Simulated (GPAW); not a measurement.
# LiMnO2 (C2/m): the O K absorption edge

What does one-electron theory with a core hole give for the O K edge of LiMnO2 (C2/m)?

Program: GPAW 26.7.0. Level of theory: X-ray absorption from dipole matrix elements to empty bands, plane-wave PAW LDA+U. Results are calculated unless marked as measured.

Report form: the programs' logs are mostly left out.

**1. The starting structure**

It takes space group C2/m (No. 12, monoclinic). Conventional cell: a = 5.441 Å, b = 2.810 Å, c = 5.358 Å, α = 90.00°, β = 116.23°, γ = 90.00°. Nearest to Mn lie 6 O at 1.92 to 2.33 Å. O has 3 Mn at 1.92 to 2.33 Å and 3 Li at 2.09 to 2.26 Å nearest. Nearest to Li lie 6 O at 2.09 to 2.26 Å. Farther neighbours and most contacts between anions are not listed.

Structure file:

```cif
data_structure
_symmetry_space_group_name_H-M 'C2/m'
_symmetry_Int_Tables_number 12
_cell_length_a 5.4407
_cell_length_b 2.8099
_cell_length_c 5.3578
_cell_angle_alpha 90.000
_cell_angle_beta 116.226
_cell_angle_gamma 90.000
_cell_volume 73.48
loop_
_atom_site_label
_atom_site_type_symbol
_atom_site_symmetry_multiplicity
_atom_site_Wyckoff_symbol
_atom_site_fract_x
_atom_site_fract_y
_atom_site_fract_z
_atom_site_occupancy
Mn1 Mn 2 a 0.00000 0.00000 0.00000 1
O1 O 4 i 0.77363 0.50000 0.76623 1
Li1 Li 2 d 0.50000 0.00000 0.50000 1
```

**2. The field without a hole**

A plain self-consistent run shows whether there is a gap and which moments survive; both decide the set-up of the core-hole run.

scf.py

```python
import numpy as np
from ase import Atoms
from ase.parallel import parprint, paropen
from gpaw import GPAW, PW, FermiDirac, Mixer, MixerDif, setup_paths
from gpaw.test import gen
setup_paths.insert(0, '.')
gen('O', name='nch1s', xcname='LDA', corehole=(1, 0, 0), write_xml=True)
from gpaw.mpi import world
world.barrier()

atoms = Atoms('Mn2O4Li2',
    cell=[[5.4407413, 0, 0],
     [0.35268205, 1.40493724, 4.80625565],
     [0.35268205, -1.40493724, 4.80625565]],
    scaled_positions=[[0, 0, 0],
     [0.5, 0.5, 0.5],
     [0.89051023, 0.38311731, 0.38311731],
     [0.39051023, 0.88311731, 0.88311731],
     [0.60948977, 0.11688269, 0.11688269],
     [0.10948977, 0.61688269, 0.61688269],
     [0.25, 0.25, 0.25],
     [0.75, 0.75, 0.75]],
    magmoms=[4.0, -4.0, 0.0, 0.0, 0.0, 0.0, 0.0, 0.0],
    pbc=True)
atoms.calc = calc = GPAW(legacy_gpaw=True, mode=PW(500, force_complex_dtype=True), xc='LDA', setups={'Mn': ':d,3.9', 2: 'nch1s'},
    kpts={'size': (3, 5, 5), 'gamma': True}, occupations=FermiDirac(0.05),
    charge=0, mixer=MixerDif(0.05, 8, 50), maxiter=150,
    convergence={'density': 0.0001, 'eigenstates': 1e-6}, txt='scf.txt')
energy = atoms.get_potential_energy() + calc.get_reference_energy()
ef = calc.get_fermi_level()
out = dict(energy=energy, fermi=ef, forces=atoms.get_forces().tolist(), magmoms=atoms.get_magnetic_moments().tolist())
parprint(f'all-electron energy {energy:.4f} eV, Fermi level {ef:.4f} eV')
ev = np.array([[calc.get_eigenvalues(k, s) for k in range(len(calc.get_ibz_k_points()))] for s in range(calc.get_number_of_spins())])
out['homo'], out['lumo'], out['counts'] = ev[ev < ef].max(), ev[ev > ef].min(), sorted(set((ev < ef).sum((0, 2)).tolist()))
out['filled'] = (ev[:, 0] < ef).sum(1).tolist()
import json
with paropen('out.json', 'w') as f:
    json.dump(out, f)
```

Started as:

```bash
$ OMP_NUM_THREADS=1 mpirun -n 2 gpaw python scf.py
```

Wall time 54 s (2 MPI ranks of Arm Neoverse V2, shared host); peak memory 0.35 GiB; 1.8 min of CPU time.

The mesh shows a gap of 2.18 eV, so the hole is first treated in a charged cell, without the excited electron.

Site moments (μB): 3.71, -3.71, -0.03, 0.03, 0.03, -0.03, 0.00, 0.00.

**3. Reference energy of the supercell**

The photon energy needs a difference of total energies, so the cell and mesh of the coming hole run are first run without a hole.

scf.py

```python
import numpy as np
from ase import Atoms
from ase.parallel import parprint, paropen
from gpaw import GPAW, PW, FermiDirac, Mixer, MixerDif, setup_paths
from gpaw.test import gen
setup_paths.insert(0, '.')
gen('O', name='nch1s', xcname='LDA', corehole=(1, 0, 0), write_xml=True)
from gpaw.mpi import world
world.barrier()

atoms = Atoms('Mn4O8Li4',
    cell=[[-0.35268205, -1.40493724, -4.80625565],
     [-5.4407413, 0, 0],
     [0, 5.61974898, 0]],
    scaled_positions=[[0, 0, 0],
     [0, 0, 0.5],
     [0, 0.5, 0.75],
     [0, 0.5, 0.25],
     [0.23376538, 0.10948977, 0.80844134],
     [0.23376538, 0.10948977, 0.30844134],
     [0.23376538, 0.60948977, 0.55844134],
     [0.23376538, 0.60948977, 0.05844134],
     [0.76623462, 0.39051023, 0.94155866],
     [0.76623462, 0.39051023, 0.44155866],
     [0.76623462, 0.89051023, 0.69155866],
     [0.76623462, 0.89051023, 0.19155865],
     [0.5, 0.75, 0.875],
     [0.5, 0.75, 0.375],
     [0.5, 0.25, 0.625],
     [0.5, 0.25, 0.125]],
    magmoms=[4.0, 4.0, -4.0, -4.0, 0.0, 0.0, 0.0, 0.0, 0.0, 0.0, 0.0, 0.0, 0.0, 0.0, 0.0, 0.0],
    pbc=True)
atoms.calc = calc = GPAW(legacy_gpaw=True, mode=PW(500, force_complex_dtype=True), xc='LDA', setups={'Mn': ':d,3.9', 4: 'nch1s'},
    kpts={'size': (3, 2, 2), 'gamma': True}, occupations=FermiDirac(0.02),
    charge=0, mixer=MixerDif(0.05, 8, 50), maxiter=150,
    convergence={'density': 0.0001, 'eigenstates': 1e-6}, txt='scf.txt')
energy = atoms.get_potential_energy() + calc.get_reference_energy()
ef = calc.get_fermi_level()
out = dict(energy=energy, fermi=ef, forces=atoms.get_forces().tolist(), magmoms=atoms.get_magnetic_moments().tolist())
parprint(f'all-electron energy {energy:.4f} eV, Fermi level {ef:.4f} eV')
ev = np.array([[calc.get_eigenvalues(k, s) for k in range(len(calc.get_ibz_k_points()))] for s in range(calc.get_number_of_spins())])
out['homo'], out['lumo'], out['counts'] = ev[ev < ef].max(), ev[ev > ef].min(), sorted(set((ev < ef).sum((0, 2)).tolist()))
out['filled'] = (ev[:, 0] < ef).sum(1).tolist()
import json
with paropen('out.json', 'w') as f:
    json.dump(out, f)
```

Wall time 61 s (2 MPI ranks); peak memory 0.4 GiB.

Reference energy: -142962.541 eV with the cores included.

**4. Spectrum with FCH, O atom 3**

The holes are 5.0 Å apart. In GPAW the data set carries the hole's charge, so charge=0 means a charged cell and charge=-1 a neutral one. The excited electron is left out and a uniform background balances the charge. After the field has converged, empty bands are computed with the density fixed and the dipole matrix elements are summed.

The absorber has 2 Mn at 1.92 Å, 2 Li at 2.09 Å, 1 Li at 2.26 Å and 1 Mn at 2.33 Å (distorted octahedral, site symmetry m).

xas.py

```python
import numpy as np
from ase import Atoms
from ase.parallel import parprint, paropen
from gpaw import GPAW, PW, FermiDirac, Mixer, MixerDif, setup_paths
from gpaw.test import gen
setup_paths.insert(0, '.')
gen('O', name='fch1s', xcname='LDA', corehole=(1, 0, 1), write_xml=True)
from gpaw.mpi import world
world.barrier()

atoms = Atoms('Mn4O8Li4',
    cell=[[-0.35268205, -1.40493724, -4.80625565],
     [-5.4407413, 0, 0],
     [0, 5.61974898, 0]],
    scaled_positions=[[0, 0, 0],
     [0, 0, 0.5],
     [0, 0.5, 0.75],
     [0, 0.5, 0.25],
     [0.23376538, 0.10948977, 0.80844134],
     [0.23376538, 0.10948977, 0.30844134],
     [0.23376538, 0.60948977, 0.55844134],
     [0.23376538, 0.60948977, 0.05844134],
     [0.76623462, 0.39051023, 0.94155866],
     [0.76623462, 0.39051023, 0.44155866],
     [0.76623462, 0.89051023, 0.69155866],
     [0.76623462, 0.89051023, 0.19155865],
     [0.5, 0.75, 0.875],
     [0.5, 0.75, 0.375],
     [0.5, 0.25, 0.625],
     [0.5, 0.25, 0.125]],
    magmoms=[4.0, 4.0, -4.0, -4.0, 0.0, 0.0, 0.0, 0.0, 0.0, 0.0, 0.0, 0.0, 0.0, 0.0, 0.0, 0.0],
    pbc=True)
atoms.calc = calc = GPAW(legacy_gpaw=True, mode=PW(500, force_complex_dtype=True), xc='LDA', setups={'Mn': ':d,3.9', 4: 'fch1s'},
    kpts={'size': (3, 2, 2), 'gamma': True}, occupations=FermiDirac(0.02),
    charge=0, mixer=MixerDif(0.05, 8, 50), maxiter=150,
    convergence={'density': 0.0001, 'eigenstates': 1e-6}, txt='scf.txt')
energy = atoms.get_potential_energy() + calc.get_reference_energy()
ef = calc.get_fermi_level()
out = dict(energy=energy, fermi=ef, forces=atoms.get_forces().tolist(), magmoms=atoms.get_magnetic_moments().tolist())
parprint(f'all-electron energy {energy:.4f} eV, Fermi level {ef:.4f} eV')
ev = np.array([[calc.get_eigenvalues(k, s) for k in range(len(calc.get_ibz_k_points()))] for s in range(calc.get_number_of_spins())])
out['homo'], out['lumo'], out['counts'] = ev[ev < ef].max(), ev[ev > ef].min(), sorted(set((ev < ef).sum((0, 2)).tolist()))
out['filled'] = (ev[:, 0] < ef).sum(1).tolist()

from ase.units import Ha
from gpaw.xas import dipole_matrix_elements
nb = int(calc.get_number_of_electrons() / 2) + 110
top, nb = nb, nb + 8 + nb // 12
nscf = calc.fixed_density(kpts={'size': (3, 3, 3), 'gamma': True}, nbands=nb,
    convergence={'bands': top, 'eigenstates': 1e-5}, maxiter=60, txt='nscf.txt')
cell = atoms.cell.array
ops = [cell.T @ U.T @ np.linalg.inv(cell.T) for U in nscf.wfs.kd.symmetry.op_scc]
filled = [56, 56]  # bands filled in the ground state, by spin
E = np.arange(-6, 34, 0.1)
fwhm = np.interp(E, [4, 25], [0.9, 3.5])
Y, X, zero, highest = 0, 0, 1e9, 1e9
for spin in range(nscf.get_number_of_spins()):
    wfs = nscf.wfs
    A = dipole_matrix_elements(wfs.setups[4])
    eps = np.zeros((wfs.kd.nibzkpts, nb))
    d = np.zeros((3, A.shape[1], wfs.kd.nibzkpts, nb), complex)
    for kpt in wfs.kpt_u:
        if kpt.s == spin and 4 in kpt.P_ani:
            eps[kpt.k] = kpt.eps_n * Ha
            d[:, :, kpt.k] = (kpt.weight * wfs.nspins / 2) ** 0.5 * np.inner(A, kpt.P_ani[4])
    world.sum(eps)
    world.sum(d)
    T = np.einsum('amkn,bmkn->abkn', d, d.conj()).real
    T = sum(np.einsum('ai,ijkn,bj->abkn', R, T, R) for R in ops) / len(ops)
    empty = np.ones_like(eps, bool) & (np.arange(nb) >= filled[spin])
    zero, highest = min(zero, eps[empty].min()), min(highest, eps[:, top - 1].min())
    lines = [(eps, T, empty)] if spin == 0 else lines + [(eps, T, empty)]
for eps, T, empty in lines:
    f = np.einsum('aakn->akn', T).reshape(3, -1)
    x = eps.ravel() - zero
    w = np.interp(x, E, fwhm) / 2.35482
    g = np.exp(-0.5 * ((E[:, None] - x) / w) ** 2) / (w * (2 * np.pi) ** 0.5)
    Y = Y + (f * empty.ravel()) @ g.T
    X = X + (f * ~empty.ravel()) @ g.T
out.update(E=E.round(2).tolist(), xas=Y.tolist(), xes=X.tolist(), zero=zero, valid=highest - zero, nk=len(eps), nb=nb)
for i in range(0, len(E), 10):
    parprint(f'{E[i]:7.2f}', *(f'{v:10.3e}' for v in Y[:, i]))
import json
with paropen('out.json', 'w') as f:
    json.dump(out, f)
```

Started as:

```bash
$ OMP_NUM_THREADS=1 mpirun -n 2 gpaw python xas.py
```

Run time: 4.7 min. Hardware: 2 MPI ranks; peak memory 0.63 GiB.

The O K spectrum, O atom 3, full core hole (charged cell) (energy from the lowest empty level; intensity scaled to a mean of 1 over the first 20 eV; polarised curves are means over the symmetry-equivalent atoms):

```
E (eV)  isotropic  ε ∥ x  ε ∥ y  ε ∥ z
  -2.0       0.00   0.00   0.00   0.00
  -1.0       0.01   0.01   0.01   0.01
   0.0       0.77   0.31   1.06   0.94
   1.0       0.46   0.31   0.68   0.41
   2.0       0.99   1.32   0.70   0.97
   3.0       1.25   1.32   1.43   1.00
   4.0       0.15   0.16   0.15   0.14
   5.0       0.26   0.32   0.25   0.20
   6.0       1.04   1.25   0.91   0.96
   7.0       1.82   2.13   1.53   1.81
   8.0       1.95   2.42   1.63   1.82
   9.0       2.12   2.08   2.19   2.08
  10.0       2.31   1.61   2.91   2.41
  11.0       1.87   1.36   2.50   1.76
  12.0       1.13   0.96   1.37   1.05
  13.0       0.75   0.61   0.76   0.89
  14.0       0.64   0.47   0.52   0.94
  15.0       0.60   0.45   0.49   0.85
  16.0       0.50   0.43   0.51   0.57
  17.0       0.47   0.38   0.62   0.43
  18.0       0.50   0.34   0.74   0.41
  19.0       0.45   0.31   0.63   0.39
  20.0       0.37   0.32   0.44   0.36
  21.0       0.38   0.37   0.39   0.37
  22.0       0.46   0.50   0.44   0.43
  23.0       0.55   0.66   0.47   0.52
  24.0       0.62   0.81   0.46   0.58
  25.0       0.67   0.94   0.44   0.61
  26.0       0.77   1.11   0.46   0.73
  27.0       0.96   1.32   0.57   1.00
  28.0       1.21   1.50   0.80   1.33
  29.0       1.37   1.51   1.15   1.46
  30.0       1.37   1.35   1.45   1.31
  31.0       1.23   1.13   1.53   1.02
  32.0       1.04   0.95   1.37   0.80
```

Main maxima below 24 eV (height): 0.3 eV (0.96), 2.8 eV (1.29) and 10.1 eV (2.31). A K edge sees empty p states; the first features are O p mixed into the empty d states of the Mn neighbours, and the broad ones above probably into the cations' higher empty bands.

The hole costs E(hole) − E(ground) = 518.86 eV, and the lowest empty level of the hole cell on the spectrum's mesh lies at 6.25 eV, which puts the zero at 525.11 eV. The functional and the charged cell's background leave an error in such absolute values: in the free atom LDA prices this hole 4.1 eV below PBE (computed apart), and PBE is itself good to a few eV.

**5. Spectrum with HCH, O atom 3**

The holes are 5.0 Å apart. The data set carries half a charge, which charge=0 leaves uncompensated but for the background. Half a hole is Slater's transition state, a compromise that weakens the attraction. After the field has converged, empty bands are computed with the density fixed and the dipole matrix elements are summed.

Changed against the first core-hole run: core hole from full to half.

xas.py: that of step 4 with these lines changed.

```diff
@@ -6,3 +6,3 @@
 setup_paths.insert(0, '.')
-gen('O', name='fch1s', xcname='LDA', corehole=(1, 0, 1), write_xml=True)
+gen('O', name='hch1s', xcname='LDA', corehole=(1, 0, 0.5), write_xml=True)
 from gpaw.mpi import world
@@ -32,3 +32,3 @@
     pbc=True)
-atoms.calc = calc = GPAW(legacy_gpaw=True, mode=PW(500, force_complex_dtype=True), xc='LDA', setups={'Mn': ':d,3.9', 4: 'fch1s'},
+atoms.calc = calc = GPAW(legacy_gpaw=True, mode=PW(500, force_complex_dtype=True), xc='LDA', setups={'Mn': ':d,3.9', 4: 'hch1s'},
     kpts={'size': (3, 2, 2), 'gamma': True}, occupations=FermiDirac(0.02),
```

It took 4.9 min on 2 MPI ranks; peak memory 0.63 GiB; 9.8 min of CPU time.

```csv
E (eV),first run,this run
-2.0,0.00,0.00
-1.0,0.01,0.01
0.0,0.77,0.96
1.0,0.46,0.54
2.0,0.99,1.15
3.0,1.25,1.25
4.0,0.15,0.09
5.0,0.26,0.30
6.0,1.04,0.91
7.0,1.82,1.45
8.0,1.95,1.62
9.0,2.12,1.86
10.0,2.31,2.33
11.0,1.87,2.15
12.0,1.13,1.35
13.0,0.75,0.89
14.0,0.64,0.73
15.0,0.60,0.63
16.0,0.50,0.51
17.0,0.47,0.49
18.0,0.50,0.50
19.0,0.45,0.43
20.0,0.37,0.36
21.0,0.38,0.36
22.0,0.46,0.42
23.0,0.55,0.49
24.0,0.62,0.52
25.0,0.67,0.55
26.0,0.77,0.63
27.0,0.96,0.80
28.0,1.21,1.02
29.0,1.37,1.19
30.0,1.37,1.22
31.0,1.23,1.13
32.0,1.04,0.98
```

The scaled spectrum changes by 14 % r.m.s. The highest intensity below 16 eV goes from 10.1 eV (2.31) to 10.3 eV (2.41).

**6. Cell without a hole, the energy reference**

The cell and mesh change for the next run, so it gets a reference energy of its own.

scf.py

```python
import numpy as np
from ase import Atoms
from ase.parallel import parprint, paropen
from gpaw import GPAW, PW, FermiDirac, Mixer, MixerDif, setup_paths
from gpaw.test import gen
setup_paths.insert(0, '.')
gen('O', name='nch1s', xcname='LDA', corehole=(1, 0, 0), write_xml=True)
from gpaw.mpi import world
world.barrier()

atoms = Atoms('Mn2O4Li2',
    cell=[[0, 2.80987449, 0],
     [-0.35268205, -1.40493724, -4.80625565],
     [-5.4407413, 0, 0]],
    scaled_positions=[[0, 0, 0],
     [0.5, 0, 0.5],
     [0.61688269, 0.23376538, 0.10948977],
     [0.11688269, 0.23376538, 0.60948977],
     [0.88311731, 0.76623462, 0.39051023],
     [0.38311731, 0.76623462, 0.89051023],
     [0.75, 0.5, 0.75],
     [0.25, 0.5, 0.25]],
    magmoms=[4.0, -4.0, 0.0, 0.0, 0.0, 0.0, 0.0, 0.0],
    pbc=True)
atoms.calc = calc = GPAW(legacy_gpaw=True, mode=PW(500, force_complex_dtype=True), xc='LDA', setups={'Mn': ':d,3.9', 2: 'nch1s'},
    kpts={'size': (4, 4, 2), 'gamma': True}, occupations=FermiDirac(0.02),
    charge=0, mixer=MixerDif(0.05, 8, 50), maxiter=150,
    convergence={'density': 0.0001, 'eigenstates': 1e-6}, txt='scf.txt')
energy = atoms.get_potential_energy() + calc.get_reference_energy()
ef = calc.get_fermi_level()
out = dict(energy=energy, fermi=ef, forces=atoms.get_forces().tolist(), magmoms=atoms.get_magnetic_moments().tolist())
parprint(f'all-electron energy {energy:.4f} eV, Fermi level {ef:.4f} eV')
ev = np.array([[calc.get_eigenvalues(k, s) for k in range(len(calc.get_ibz_k_points()))] for s in range(calc.get_number_of_spins())])
out['homo'], out['lumo'], out['counts'] = ev[ev < ef].max(), ev[ev > ef].min(), sorted(set((ev < ef).sum((0, 2)).tolist()))
out['filled'] = (ev[:, 0] < ef).sum(1).tolist()
import json
with paropen('out.json', 'w') as f:
    json.dump(out, f)
```

Started as:

```bash
$ OMP_NUM_THREADS=1 mpirun -n 2 gpaw python scf.py
```

It took 29 s on 2 MPI ranks; peak memory 0.27 GiB.

(Continued in part 2 of 2.)

[Logs are printed without paths, hosts, clocks, repeated set-up lines and the standing remarks that a program may print on its own settings, such as how far it seeks lower states.]

[Hosts, paths, dates, database ids (printed as entryN), source tags and the programs' standing remarks are cut or masked in the printed files.]

[Lists of maxima count a maximum above −3 eV only where it reaches 4 % of the highest in the window and stands out from its surroundings by 2 % of it (1.5 % where it reaches 55 %); shoulders and weaker maxima are passed over, and of the rest the first, up to two pre-edge ones and the few strongest are named.]
